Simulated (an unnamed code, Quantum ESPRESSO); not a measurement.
# CsI (Fm-3m): phonons by linear response, part 3 of 4

Wanted: phonon bands, density of states and zone-centre response of CsI (Fm-3m).

Quantum ESPRESSO 7.5; DFT LDA, scalar-relativistic, plane waves, PseudoDojo stringent norm-conserving pseudopotentials.

So far, highest frequency (cm⁻¹): step 7 (interpolated phonon bands) 93. The relaxed cell has a = 7.454 Å (conventional setting).

## Step 8: Sums over the zone

Sums over the zone need many more wavevectors than were solved, so the interpolation is sampled on a dense mesh.

The input, matdyn.in:

```
&input
   asr = 'crystal'
   flfrc = 'x.fc'
   dos = .true.
   fldos = 'x.dos'
   nk1 = 10
   nk2 = 10
   nk3 = 10
   deltaE = 0.3
/
```

The run is started by

```console
$ matdyn.x -in matdyn.in > matdyn.out
```

Numbers of over 12 decimals in the logs are rounded to 6 here.

Output:

```text
[banner, memory and clock lines left out]
Program MATDYN v.7.5

 mass for atomic type   1 not given; uses mass from file x.fc
 mass for atomic type   2 not given; uses mass from file x.fc
 Norm of the difference between old and new effective charges:    3.46e-18

 Norm of the difference between old and new force-constants:   2.46241e-05
```

Read from the output:

* share of modes beyond 3i cm⁻¹ on the dense interpolated mesh: 0
* zero-point energy per atom: 10.01 meV
* heat capacity at 300 K: 24.79 J/(mol atoms K)
* vibrational entropy at 300 K: 60.74 J/(mol atoms K)

Tetrahedra. Phonon density of states against wavenumber; read off at these points; values in 1/cm⁻¹/cell:

```tsv
wavenumber (cm⁻¹)	total	Cs	I
0.00	0	0	0
2.50	6.7e-5	3.3e-5	3.3e-5
5.00	2.7e-4	1.4e-4	1.3e-4
7.50	6.3e-4	3.2e-4	3.0e-4
10.00	0.00278	0.00142	0.00136
12.50	0.00737	0.00377	0.00360
15.00	0.00956	0.00489	0.00468
17.50	0.0205	0.0104	0.0101
20.00	0.0587	0.0291	0.0296
22.50	0.0630	0.0313	0.0318
25.00	0.0815	0.0401	0.0414
27.50	0.0859	0.0421	0.0438
30.00	0.0893	0.0437	0.0456
32.50	0.0830	0.0410	0.0420
35.00	0.0809	0.0403	0.0405
37.50	0.0757	0.0384	0.0372
40.00	0.0722	0.0376	0.0346
42.50	0.0725	0.0388	0.0337
45.00	0.0745	0.0412	0.0333
47.50	0.0692	0.0378	0.0314
50.00	0.0765	0.0352	0.0414
52.50	0.0846	0.0276	0.0570
54.60	0.0987	0.0276	0.0711
55.00	0.0944	0.0264	0.0680
57.50	0.0110	0.00394	0.00705
60.00	0.104	0.0467	0.0576
62.50	0.109	0.0504	0.0590
65.00	0.105	0.0505	0.0545
67.50	0.126	0.0660	0.0597
70.00	0.148	0.0792	0.0683
72.50	0.228	0.125	0.103
75.00	0.422	0.236	0.186
77.50	0.0436	0.0247	0.0189
80.00	0.0245	0.0135	0.0110
82.50	0.0179	0.00958	0.00832
85.00	0.0133	0.00692	0.00637
87.50	0.0102	0.00518	0.00502
90.00	0.00574	0.00286	0.00288
92.50	7.8e-4	3.8e-4	4.0e-4
```

Harmonic thermodynamic functions per atom, summed over the density of states scaled to three modes an atom; melting is ignored. Thermodynamic functions:

```tsv
T (K)	F_vib (meV/atom)	S (J/mol-atom/K)	C_V (J/mol-atom/K)
0	10.01	0	0
50	6.06	18.54	20.22
100	-7.9	33.94	23.61
200	-52.71	50.72	24.6
300	-110.8	60.74	24.79
400	-177.6	67.88	24.86
500	-251	73.43	24.89
600	-329.5	77.97	24.91
700	-412.4	81.81	24.91
800	-498.9	85.14	24.92
900	-588.7	88.07	24.93
1000	-681.4	90.7	24.93
```

At 300 K the heat capacity has reached 99 % of the Dulong-Petit value.

## Step 9: Modes with the sum rule

A rigid shift of the crystal must cost nothing, but grids and finite bases break this; the acoustic sum rule is imposed before the matrix is diagonalised again. With Born charges the intensities follow, and the static dielectric tensor.

The input, dynmat.in:

```
&input
   fildyn = 'x.dyn1'
   asr = 'simple'
   fileig = 'dynmat.eig'
   lperm = .true.
/
```

The run is started by

```console
$ dynmat.x -in dynmat.in > dynmat.out
```

Output:

```text
[banner, memory and clock lines left out]
Program DYNMAT v.7.5

     Reading Dynamical Matrix from file x.dyn1
     ...Force constants read
     ...epsilon and Z* read
     A direction for q was not specified:TO-LO splitting will be absent

     Polarizability (A^3 units)
     multiply by 0.591124 for Clausius-Mossotti correction
        17.095060    0.000000    0.000000
         0.000000   17.095060   -0.000000
         0.000000   -0.000000   17.095060

     IR activities are in (D/A)^2/amu units

# mode   [cm-1]    [THz]      IR
    1     -0.00   -0.0000    0.0000
    2      0.00    0.0000    0.0000
    3      0.00    0.0000    0.0000
    4     71.76    2.1513    0.5214
    5     71.76    2.1513    0.5214
    6     71.76    2.1513    0.5214

Electronic dielectric permittivity tensor (relative, adimensional)
         3.075074    0.000000    0.000000
         0.000000    3.075074   -0.000000
         0.000000   -0.000000    3.075074

 ... with zone-center polar mode contributions
         5.161142   -0.000000    0.000000
        -0.000000    5.161142    0.000000
         0.000000    0.000000    5.161142
```

Numbers from this step:

| Quantity | Value |
| --- | --- |
| highest optical zone-centre mode (no LO-TO term) | 71.76 cm⁻¹ |
| lowest optical zone-centre mode | 71.76 cm⁻¹ |
| mean static dielectric constant | 5.161 |

Unit eigenvectors of the mass-weighted matrix after the sum rule; no LO-TO term. The modes at Γ (shares of kinetic energy by element, %):

```tsv
mode	frequency (cm⁻¹)	symmetry	Cs %	I %
1	0.0	acoustic	51	49
2	0.0	acoustic	51	49
3	0.0	acoustic	51	49
4	71.8	T1u	49	51
5	71.8	T1u	49	51
6	71.8	T1u	49	51
```

Displacements in mode 4 (71.8 cm⁻¹), the largest set to 1:
```
Cs1 -0.95  0.00  0.00
I2   1.00  0.00  0.00
```

Degenerate modes summed, no LO-TO term. Infrared lines, with heights relative to the strongest:

```tsv
position (cm⁻¹)	lines merged	label	IR intensity, relative
72	3	T1u	100
```

Static dielectric tensor (ions relaxed, fixed cell):

```
5.16 0.00 0.00
0.00 5.16 0.00
0.00 0.00 5.16
```

The rule moves no optical mode by more than 0.1 cm⁻¹.

## Step 10: Sum rules set otherwise (asr crystal)

The rule can be imposed in more than one way; the choices should agree where the raw error is small.

The input, dynmat.in:

```
&input
   fildyn = 'x.dyn1'
   asr = 'crystal'
   fileig = 'dynmat.eig'
   lperm = .true.
/
```

The run is started by

```console
$ dynmat.x -in dynmat.in > dynmat.out
```

Output:

```text
[banner, memory and clock lines left out]
Program DYNMAT v.7.5

     Reading Dynamical Matrix from file x.dyn1
     ...Force constants read
     ...epsilon and Z* read
     Acoustic Sum Rule: || Z*(ASR) - Z*(orig)|| =    2.628267E-02
     Acoustic Sum Rule: ||dyn(ASR) - dyn(orig)||=    6.964761E-05
     A direction for q was not specified:TO-LO splitting will be absent

     Polarizability (A^3 units)
     multiply by 0.591124 for Clausius-Mossotti correction
        17.095060    0.000000    0.000000
         0.000000   17.095060   -0.000000
         0.000000   -0.000000   17.095060

     IR activities are in (D/A)^2/amu units

# mode   [cm-1]    [THz]      IR
    1     -0.00   -0.0000    0.0000
    2     -0.00   -0.0000    0.0000
    3     -0.00   -0.0000    0.0000
    4     71.77    2.1517    0.5214
    5     71.77    2.1517    0.5214
    6     71.77    2.1517    0.5214

Electronic dielectric permittivity tensor (relative, adimensional)
         3.075074    0.000000    0.000000
         0.000000    3.075074   -0.000000
         0.000000   -0.000000    3.075074

 ... with zone-center polar mode contributions
         5.160295    0.000000    0.000000
         0.000000    5.160295    0.000000
         0.000000    0.000000    5.160295
```

Numbers from this step:

```
highest optical zone-centre mode (no LO-TO term) : 71.77 cm⁻¹
lowest optical zone-centre mode                  : 71.77 cm⁻¹
mean static dielectric constant                  : 5.160
```

Zone-centre frequencies as printed; negative means imaginary. Modes:

```tsv
mode	frequency (cm⁻¹)
1	0
2	0
3	0
4	71.77
5	71.77
6	71.77
```

Against the first rule no mode moves by more than 0.1 cm⁻¹.

## Step 11: Sum rules set otherwise (asr no)

Without the rule the raw error of the acoustic modes shows.

The input, dynmat.in:

```
&input
   fildyn = 'x.dyn1'
   asr = 'no'
   fileig = 'dynmat.eig'
   lperm = .true.
/
```

The run is started by

```console
$ dynmat.x -in dynmat.in > dynmat.out
```

Output:

```text
[banner, memory and clock lines left out]
Program DYNMAT v.7.5

     Reading Dynamical Matrix from file x.dyn1
     ...Force constants read
     ...epsilon and Z* read
     A direction for q was not specified:TO-LO splitting will be absent

     Polarizability (A^3 units)
     multiply by 0.591124 for Clausius-Mossotti correction
        17.095060    0.000000    0.000000
         0.000000   17.095060   -0.000000
         0.000000   -0.000000   17.095060

     IR activities are in (D/A)^2/amu units

# mode   [cm-1]    [THz]      IR
    1      1.45    0.0433    0.0000
    2      1.45    0.0433    0.0000
    3      1.45    0.0433    0.0000
    4     71.77    2.1517    0.5216
    5     71.77    2.1517    0.5216
    6     71.77    2.1517    0.5216

Electronic dielectric permittivity tensor (relative, adimensional)
         3.075074    0.000000    0.000000
         0.000000    3.075074   -0.000000
         0.000000   -0.000000    3.075074

 ... with zone-center polar mode contributions
         5.161119    0.000000    0.000000
         0.000000    5.161119   -0.000000
         0.000000   -0.000000    5.161119
```

This step gave:

```
mean static dielectric constant : 5.161
```

Zone-centre frequencies as printed; negative means imaginary. Modes:

```tsv
mode	frequency (cm⁻¹)
1	1.45
2	1.45
3	1.45
4	71.77
5	71.77
6	71.77
```

Against the first rule no mode moves by more than 1.5 cm⁻¹.

## Step 12: The LO-TO splitting (1 0 0)

A longitudinal polar mode sets up a macroscopic field that stiffens it; the term hangs on the direction from which q goes to zero.

The input, dynmat.in:

```
&input
   fildyn = 'x.dyn1'
   asr = 'simple'
   fileig = 'dynmat.eig'
   q(1) = 1.0
   q(2) = 0.0
   q(3) = 0.0
/
```

The run is started by

```console
$ dynmat.x -in dynmat.in > dynmat.out
```

Output:

```text
[banner, memory and clock lines left out]
Program DYNMAT v.7.5

     Reading Dynamical Matrix from file x.dyn1
     ...Force constants read
     ...epsilon and Z* read

     Polarizability (A^3 units)
     multiply by 0.591124 for Clausius-Mossotti correction
        17.095060    0.000000    0.000000
         0.000000   17.095060   -0.000000
         0.000000   -0.000000   17.095060

     IR activities are in (D/A)^2/amu units

# mode   [cm-1]    [THz]      IR
    1     -0.00   -0.0000    0.0000
    2      0.00    0.0000    0.0000
    3      0.00    0.0000    0.0000
    4     71.76    2.1513    0.5214
    5     71.76    2.1513    0.5214
    6     92.96    2.7870    0.5214
```

Numbers from this step:

```
highest mode moved by the LO-TO term : 92.96 cm⁻¹
```

Zone-centre frequencies as printed; negative means imaginary. Modes:

```tsv
mode	frequency (cm⁻¹)
1	0
2	0
3	0
4	71.76
5	71.76
6	92.96
```

The field moves one mode, from 72 to 93 cm⁻¹; the others stay.

## Step 13: The dispersion under another sum rule (asr no)

The sum rule corrects the force constants themselves, so it can shift branches at any wavevector, low ones most.

The input, matdyn.in:

```
&input
   asr = 'no'
   flfrc = 'x.fc'
   flfrq = 'x.freq'
   flvec = 'x.modes'
   q_in_band_form = .true.
   q_in_cryst_coord = .true.
/
8
  0.0000000   0.0000000   0.0000000   8  ! GAMMA
  0.0000000   0.5000000   0.5000000   8  ! X
  0.0000000   0.6250000   0.3750000   1  ! U
 -0.3750000   0.3750000   0.0000000   8  ! K
  0.0000000   0.0000000   0.0000000   8  ! GAMMA
  0.0000000   0.5000000   0.0000000   8  ! L
 -0.2500000   0.5000000   0.2500000   8  ! W
  0.0000000   0.5000000   0.5000000   1  ! X
```

The run is started by

```console
$ matdyn.x -in matdyn.in > matdyn.out
```

Output:

```text
[banner, memory and clock lines left out]
Program MATDYN v.7.5

 mass for atomic type   1 not given; uses mass from file x.fc
 mass for atomic type   2 not given; uses mass from file x.fc
```

Read from the output:

| Quantity | Value |
| --- | --- |
| lowest frequency on the path | 1.445 cm⁻¹ |

At the labelled points the branches move by no more than 1.5 cm⁻¹.

## Step 14: A changed mass

Force constants don't depend on the masses, so an isotope effect costs no new response.

The input, matdyn.in:

```
&input
   asr = 'crystal'
   flfrc = 'x.fc'
   flfrq = 'x.freq'
   flvec = 'x.modes'
   q_in_band_form = .true.
   q_in_cryst_coord = .true.
   amass(1) = 132.905
   amass(2) = 253.809
/
8
  0.0000000   0.0000000   0.0000000   8  ! GAMMA
  0.0000000   0.5000000   0.5000000   8  ! X
  0.0000000   0.6250000   0.3750000   1  ! U
 -0.3750000   0.3750000   0.0000000   8  ! K
  0.0000000   0.0000000   0.0000000   8  ! GAMMA
  0.0000000   0.5000000   0.0000000   8  ! L
 -0.2500000   0.5000000   0.2500000   8  ! W
  0.0000000   0.5000000   0.5000000   1  ! X
```

The run is started by

```console
$ matdyn.x -in matdyn.in > matdyn.out
```

Output:

```text
[banner, memory and clock lines left out]
Program MATDYN v.7.5

 Norm of the difference between old and new effective charges:    3.46e-18

 Norm of the difference between old and new force-constants:   2.46241e-05
```

Read from the output:

```
lowest frequency on the path : 0 cm⁻¹
```

Matdyn.x, sum rule crystal. Phonon branches along the path, in cm⁻¹:

```tsv
point	branch 1	branch 2	branch 3	branch 4	branch 5	branch 6
Γ	0	0	0	62	62	80
halfway	13	13	42	64	64	66
X	14	14	26	64	64	68
halfway	17	20	26	63	64	68
U	24	25	32	60	64	67
jump to K	24	25	32	60	64	67
halfway	16	34	37	53	65	72
Γ	0	0	0	62	62	80
halfway	25	25	30	58	58	77
L	39	39	45	52	52	71
halfway	31	31	41	55	61	68
W	22	22	39	56	67	67
halfway	17	25	27	61	65	67
X	14	14	26	64	64	68
```

The phonon branches as a text plot (rows in cm⁻¹):

```
     79 |**                        *********
     75 |  **                    **         ***
     72 |    *                  *              *****
     69 |            *******  **                    *****   *****
     65 |     *********************                    **********
     62 |*****  **     ***         ********           *      **
     58 |                 *        **      **        *      *
     55 |                  *     **          ***    ********
     52 |                   *****               *****
     48 |
     45 |                                       ****
     42 |     ****          ****               *    ***
     38 |                  *  ***               *****  *****
     35 |    *    *         **  *            ***    **      *
     32 |                 **                 **       *
     28 |          **    *       **         *          *     *
     25 |  **        ******      **         *           *   *****
     22 |              *** ***     **      *             ***  *
     18 |              **     **   **      *                ** *
     15 |       *******         *        **                   ***
     12 | *  ***                 **  *   **
      8 |  **                      ***  *
      5 | *                          *  *
      2 |*                            **
         Γ           X  U|K            Γ         L        W     X
```

The top of the path falls from 93 to 80 cm⁻¹, a ratio of 0.86; a mode of that atom alone would give 0.71.

[end of part 3 of 4]

[Host names and launcher messages were left out of these logs when they were recorded.]

[Logs are printed without paths, hosts, clocks, repeated set-up lines and the standing remarks that a program may print on its own settings, such as how far it seeks lower states.]

[Hosts, paths, dates, database ids (printed as entryN), source tags and the programs' standing remarks are cut or masked in the printed files.]
